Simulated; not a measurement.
## Moving the knobs of a GW run on BaIBr (Pnma)

Aim: change settings of a G0W0 run on BaIBr (Pnma) and see what moves.

Method: G0W0 on PBEsol, plane waves, PAW.

## 1. Starting point

The structure is orthorhombic, space group Pnma (No. 62). The conventional cell has a = 8.814 Å, b = 5.124 Å, c = 10.192 Å, α = 90.00°, β = 90.00°, γ = 90.00°. Ba has 4 Br at 3.31 to 3.34 Å and 5 I at 3.67 to 3.76 Å nearest. I has 5 Ba at 3.67 to 3.76 Å nearest. Nearest to Br lie 4 Ba at 3.31 to 3.34 Å. Farther neighbours and most contacts between anions are not listed.

The cell and positions are those that the Materials Project relaxed with its own functionals (PBE, PBE+U or r2SCAN), kept fixed. Spin-orbit coupling is left out unless a step names it. The default PAW set here is soft_2. Its files were made with PBE.

## 2. The base run: 2×2×2 mesh, 485 empty bands, screening to 60 eV

Now the one-shot GW correction: screening in the RPA, then the self-energy of the levels asked for.

input.yaml

```yaml
crystal:
  lattice:
    - [8.81446039, 0.0, 0.0]
    - [0.0, 5.12429103, 0.0]
    - [0.0, 0.0, 10.19167839]
  atoms:
    - { symbol: Ba, position: [0.72882454, 0.25, 0.37513703] }
    - { symbol: Ba, position: [0.27117546, 0.75, 0.62486297] }
    - { symbol: Ba, position: [0.77117546, 0.75, 0.87513703] }
    - { symbol: Ba, position: [0.22882454, 0.25, 0.12486297] }
    - { symbol: I, position: [0.47161056, 0.25, 0.83177655] }
    - { symbol: I, position: [0.52838944, 0.75, 0.16822345] }
    - { symbol: I, position: [0.02838944, 0.75, 0.33177655] }
    - { symbol: I, position: [0.97161056, 0.25, 0.66822345] }
    - { symbol: Br, position: [0.8564719, 0.25, 0.06668585] }
    - { symbol: Br, position: [0.1435281, 0.75, 0.93331415] }
    - { symbol: Br, position: [0.6435281, 0.75, 0.56668585] }
    - { symbol: Br, position: [0.3564719, 0.25, 0.43331415] }
kpoints:
  mp_grid: { grid: [2, 2, 2] }
hamiltonian:
  xc: pbesol
scf:
  occupations: { method: fixed }
gw:
  n_empty_bands: 485
  ecut_chi: 60
  qp_bands: [v4, c4]
  qp_kpoints: band_edges
  screening: { model: contour_deformation }
```

Run with:

```bash
$ dft run input.yaml --threads 3 --pin off --max-ram 92160MiB --backend cuda --events-out ev --progress --plain --runs-dir out --devices 1 --max-vram 13GiB
```

Numbers of over 12 decimals in the logs are rounded to 6 here.

What it wrote:

```text
GPUs: using 1 of 1 available (devices: 1).
Engine: dft, x86_64-unknown-linux-gnu
Pseudopotentials: kind: paw
Pseudopotential: Ba, paw, valence charge 10, recommended cutoff 420 eV (normal), Ba.paw
Pseudopotential: I, paw, valence charge 17, recommended cutoff 420 eV (normal), I.paw
Pseudopotential: Br, paw, valence charge 7, recommended cutoff 420 eV (normal), Br.paw
Functional definition: PBEsol
  exchange = pbesol_x
  correlation = pbesol_c
device memory: the entry about to start is reckoned to put 4.9 GiB on a device that reports 56.3 GiB free (of which the cap on the GPU budget leaves the run 13.0 GiB)
GPU FFT provider: cuFFT
GPU libraries: cuBLAS 13.8.2, cuFFT 12.4.0, cuSOLVER 12.3.4
Crystal: 12 atoms, lattice volume = 460.336 Å³
Basis set: ecut = 420 eV, 8947 PW (Γ)
Bands: 82, of which v1, the nominal top of the filled ones, is band 68 counted from 1 (67 counted from 0)
Symmetry: 8 space group operations
Space group: Pnma (ITA 62), of the structure as read, at distance tolerance 7.7e-5 Å
k-points: 8
Non-local potential: Ba, projectors of the file, l = 0: 3, l = 1: 2, l = 2: 2, l = 3: 2
Non-local potential: I, projectors of the file, l = 0: 2, l = 1: 2, l = 2: 2, l = 3: 2
Non-local potential: Br, projectors of the file, l = 0: 2, l = 1: 2, l = 2: 2
PAW form: soft (Blöchl's): semilocal exchange-correlation on the pseudo side does not see the compensation charge
PAW frozen core: Ba, regenerated for the run's functional, and the local potential with it (the file was generated under x = pbe(κ = 0.804, μ = 0.219515), c = pbe(β = 0.066725))
PAW frozen core: I, regenerated for the run's functional, and the local potential with it (the file was generated under x = pbe(κ = 0.804, μ = 0.219515), c = pbe(β = 0.066725))
PAW frozen core: Br, regenerated for the run's functional, and the local potential with it (the file was generated under x = pbe(κ = 0.804, μ = 0.219515), c = pbe(β = 0.066725))
PAW one-centre angular grid: Ba, 194 points (default); XC on 64 Gauss nodes
PAW one-centre angular grid: I, 590 points (default); XC on 64 Gauss nodes
PAW one-centre angular grid: Br, 110 points (default); XC on 64 Gauss nodes
Initial density: superposition of atomic densities (neutral atoms: chi_scale 0, normalization atom), corrected by the library's trained network
Initial wavefunctions: pseudopotential atomic-orbital guess
GPU buffer pool allocated for 155520 grid points (all kernels)
GPU transforms: local potential and band sums: pruned to the plane-wave sphere, on 60×36×72
Functional: x = pbesol(κ = 0.804, μ = 0.123457), c = pbesol(β = 0.046)
SCF iter   1: F=—  HF=-64150.182920 eV  |F-HF|=—  |Δ(HF+E_count)|=         —  Δρ=2.00e-3  dr2=2.40e-2  ethr=1.77e-3  ⟨swp⟩=8.4  Hψ=2941  notcnv=0  defer=88
[...]
NSCF: frozen V_eff on 8 k-points
G₀W₀ screening: q 1/8
[... further progress lines ...]
SCF converged after 6 iterations
Free energy (F): -64150.183629 eV
Harris-Foulkes:  -64150.183629 eV  (|F-HF|=2.94e-8)
Internal energy: -64150.183629 eV  (E = F + TS)
E sigma→0 (E₀):  -64150.183629 eV
Fermi energy:    4.921245 eV
--- Per-component energies (eV) ---
  E_band       = -1806.372295
  E_kinetic    = 1960.631839
  E_local      = -10555.263843  (includes V_loc(G=0)·N_el)
  E_nonlocal   = 160.630233
  E_hartree    = 4983.343489
  E_xc         = -2223.095366
  E_vxc        = -1472.537969  (∫ρ·V_xc dr)
  E_paw        = -48321.320707  (= ΣΔE_a)
  E_vpaw       = -1866.526238  (= ΣTr[D̂ρ^β])
  E_aug_tail   = 0.000068  (compensation charges beyond the density's cutoff)
  E_ewald      = -10157.732725
  E_core_change = 2.623382  (= ΣΔE_core)
  E_smearing   = -0.000000  (= −TS)
  E_closure    = 0.000000  (closes the sum)
  Σ components = -64150.183629   (vs F -64150.183629, Δ=0.00e0)
--- Band table (eV; the first three rows and the last of 8) ---
  k-point 0: bands = [... 64 lower, 4.6041, 4.7382, 4.7930, 4.9212, 8.3444, 8.9158, 8.9483, 9.0981, ... 10 higher]
  k-point 1: bands = [... 64 lower, 4.5147, 4.5147, 4.6752, 4.6752, 8.8074, 8.8074, 9.0768, 9.0768, ... 10 higher]
  k-point 2: bands = [... 64 lower, 4.3721, 4.3721, 4.5056, 4.5056, 9.4907, 9.4907, 9.6395, 9.6395, ... 10 higher]
  k-point 7: bands = [... 64 lower, 4.5385, 4.5385, 4.5385, 4.5385, 9.8387, 9.8387, 9.8387, 9.8387, ... 10 higher]
--- G₀W₀: contour deformation, 6 samples at zero and on the imaginary axis and 1 off it, 8 q-points, 485 empty bands' worth ---
  eigenvalues of the whole cell's RPA ε∞ on this k-mesh (on a slab, of 1 + 4πα/V) = 3.8568, 3.8631, 3.9328; static W/v taken at q = 0 is 0.256037
  bands read: the sum over 553 bands ends inside a degenerate multiplet in 7 slots, whose members it reads at an even weight; the widest, k=6: bands 553 to 556 (counted from 1) at 1/4 each
  gw.qp_kpoints: band_edges: 8 of 8 stored k-points solved, in 1 pass; an edge of the gap read off the rows below is read off those points alone
    ik  band        ε_KS         Σx   Σc(E_QP)       V_xc       Z   E_QP_lin       E_QP  E_QP is
     0    65      4.6041   -17.4824     2.1517   -14.5268  0.7891     3.7914     3.8003  root
     0    66      4.7382   -18.2853     2.2690   -15.2150  0.7902     3.9283     3.9369  root
     0    67      4.7930   -18.2679     2.2163   -15.2718  0.7910     4.0051     4.0131  root
     0    68      4.9212   -18.0357     2.1380   -15.1356  0.7922     4.1516     4.1591  root
     0    69      8.3444    -5.0407    -3.4934    -9.2989  0.8222     9.1157     9.1092  root
     0    70      8.9158    -5.8904    -3.5859   -10.2925  0.8264     9.7390     9.7319  root
     0    71      8.9483    -5.5187    -3.6331   -10.0197  0.8181     9.8252     9.8161  root
     0    72      9.0981    -5.3676    -3.6637    -9.8862  0.8174     9.9621     9.9530  root
[...]
7    69      9.8387    -6.1874    -3.8213   -11.0148  0.8121    10.8582    10.8447  root
     7    70      9.8387    -6.1874    -3.8213   -11.0148  0.8121    10.8582    10.8447  root
     7    71      9.8387    -6.1874    -3.8213   -11.0148  0.8121    10.8582    10.8447  root
     7    72      9.8387    -6.1874    -3.8213   -11.0148  0.8121    10.8582    10.8447  root
```

It took 36 s on 1 × NVIDIA H100 80GB HBM3 (shared by 6 runs) with 3 threads of AMD EPYC 7R13 (Zen 3), shared host; peak memory 2.3 GiB.

The column dr2 measures how far the density is from self-consistency, as an energy; F and HF (Harris–Foulkes) agree once it is small.

Numbers from this step:

```yaml
bands_summed: 553
rpa_eps_infinity_on_this_mesh_eigenvalues: 3.857, 3.863, 3.933
plane_waves_in_the_screening_matrix: 513
q_points_in_the_mesh: 8
g0w0_gap_on_the_mesh: 4.950 eV
k_of_the_valence_top: 0, 0, 0
k_of_the_conduction_bottom: 0, 0, 0
starting_gap_on_the_mesh: 3.423 eV
z_at_the_valence_top: 0.7922
z_at_the_conduction_bottom: 0.8222
least_direct_g0w0_gap_on_the_computed_points: 4.950 eV
```

The gap on the mesh goes from 3.42 eV to 4.95 eV, a correction of +1.53 eV. Between the two edge states, bare exchange in place of the xc potential would open the gap by 7.16 eV, and correlation takes back 5.63 eV.

## 3. Variant: no symmetry

input.yaml, as its differences from that of step 2:

```diff
@@ -18,2 +18,3 @@
     - { symbol: Br, position: [0.3564719, 0.25, 0.43331415] }
+  symmetry: { detect: false }
 kpoints:
```

What it wrote:

```text
GPUs: using 1 of 1 available (devices: 1).
[...]
GPU FFT provider: cuFFT
GPU libraries: cuBLAS 13.8.2, cuFFT 12.4.0, cuSOLVER 12.3.4
Crystal: 12 atoms, lattice volume = 460.336 Å³
Basis set: ecut = 420 eV, 8947 PW (Γ)
Bands: 82, of which v1, the nominal top of the filled ones, is band 68 counted from 1 (67 counted from 0)
Symmetry: 1 space group operations
k-points: 8
[...]
GPU buffer pool allocated for 155520 grid points (all kernels)
[...]
SCF iter   1: F=—  HF=-64150.182921 eV  |F-HF|=—  |Δ(HF+E_count)|=         —  Δρ=2.00e-3  dr2=2.40e-2  ethr=1.77e-3  ⟨swp⟩=8.4  Hψ=2941  notcnv=0  defer=88
[...]
SCF iter   6: F=-64150.183629 eV  HF=-64150.183629 eV  |F-HF|=2.99e-8  |Δ(HF+E_count)|=   6.00e-7  Δρ=1.91e-6  dr2=2.65e-8  ethr=7.35e-11  ⟨swp⟩=18.5  Hψ=4258  notcnv=0
SCF 1 converged in 6 iterations: F = -64150.183629 eV  dr2 = 2.65e-8
[...]
NSCF: frozen V_eff on 8 k-points
[...]
WARN: eigensolver did not converge (k=4): 2 band(s) unlocked after 6 eigensolves, warm-restarted (20 sweeps on the last) at ethr=7.62e-12 eV (storage-precision floor; scheduled 1.00e-12 eV) (lowest unlocked band 556, counted from 0; max residual 4.17e-5 eV among the unlocked bands, 4.17e-5 eV over every band; other slots of this pass that fall short are told together in one closing line; warning suppressed until the next SCF loop or pass starts)
G₀W₀ screening: q 1/8
[... further progress lines ...]
SCF converged after 6 iterations
Free energy (F): -64150.183629 eV
[...]
Internal energy: -64150.183629 eV  (E = F + TS)
[...]
0    65      4.6041   -17.4824     2.1517   -14.5268  0.7891     3.7914     3.8002  root
     0    66      4.7382   -18.2853     2.2690   -15.2150  0.7902     3.9283     3.9369  root
     0    67      4.7930   -18.2679     2.2163   -15.2718  0.7910     4.0051     4.0131  root
     0    68      4.9212   -18.0357     2.1380   -15.1356  0.7922     4.1516     4.1591  root
     0    69      8.3444    -5.0407    -3.4934    -9.2989  0.8222     9.1157     9.1092  root
     0    70      8.9158    -5.8904    -3.5859   -10.2925  0.8264     9.7390     9.7319  root
     0    71      8.9483    -5.5187    -3.6331   -10.0197  0.8181     9.8252     9.8161  root
     0    72      9.0981    -5.3676    -3.6637    -9.8862  0.8174     9.9621     9.9530  root
[...]
4    65      4.4492   -17.6527     2.2516   -14.5659  0.7879     3.6042     3.6140  root *
     4    66      4.4492   -17.6527     2.2516   -14.5659  0.7879     3.6042     3.6140  root *
     4    67      4.7826   -17.7977     2.1534   -14.8604  0.7906     3.9905     3.9987  root *
     4    68      4.7826   -17.7977     2.1534   -14.8604  0.7906     3.9905     3.9987  root *
     4    69      8.8190    -5.3841    -3.5948    -9.8130  0.8189     9.6614     9.6532  root *
     4    70      8.8190    -5.3841    -3.5948    -9.8130  0.8189     9.6614     9.6532  root *
     4    71      9.2855    -5.4423    -3.6285    -9.9091  0.8163    10.1325    10.1238  root *
     4    72      9.2855    -5.4423    -3.6285    -9.9091  0.8163    10.1325    10.1238  root *
[...]
7    69      9.8387    -6.1874    -3.8213   -11.0148  0.8121    10.8582    10.8447  root
     7    70      9.8387    -6.1874    -3.8213   -11.0148  0.8121    10.8582    10.8447  root
     7    71      9.8387    -6.1874    -3.8213   -11.0148  0.8121    10.8582    10.8447  root
     7    72      9.8387    -6.1874    -3.8213   -11.0148  0.8121    10.8582    10.8447  root
[key lines of the parts left out:]
Fermi energy:    4.921242 eV
```

Run time: 35 s. Hardware: 1 × NVIDIA H100 80GB HBM3 (shared by 6 runs) with 3 threads; peak memory 2.3 GiB.

The G0W0 gap on the mesh is 4.950 eV.

Against the base:

```csv
setting,base,variant
symmetry detection,-,false
```

```csv
quantity,variant,base
starting gap on the mesh,3.423,3.423
G0W0 gap on the mesh,4.950,4.950
least direct G0W0 gap on the computed points,4.950,4.950
Z at the valence top,0.792,0.792
Z at the conduction bottom,0.822,0.822
```

## 4. Results

```
base        : 4.95 eV, 36 s
no symmetry : 4.95 eV, 35 s
```

No symmetry: the gap moves by +0.00 eV. Symmetry itself changes the cost, not the physics. All runs here use a coarse mesh and modest cutoffs; they test settings and are not final values. The 2×2×2 mesh is coarse for this cell (its supercell is 10 Å along the shortest edge). The RPA ε∞ on it, from the PBEsol start, is 3.86 and 3.93; such meshes misread the long-range screening, most where the gap is narrow. The many-body steps are scalar-relativistic: spin-orbit coupling is not in them.

[Paths, hosts, dates, memory and timing lines, banners, echoed tables and standing remarks are left out of the program output.]

[Logs are printed without paths, hosts, clocks, repeated set-up lines and the standing remarks that a program may print on its own settings, such as how far it seeks lower states.]

[Runs of the session that timed out or met a known fault of the program may be left out.]

[Cells called generated may have been cut or substituted from an entry of the Crystallography Open Database or the Materials Project.]

[Hosts, paths, dates, database ids (printed as entryN), source tags and the programs' standing remarks are cut or masked in the printed files.]
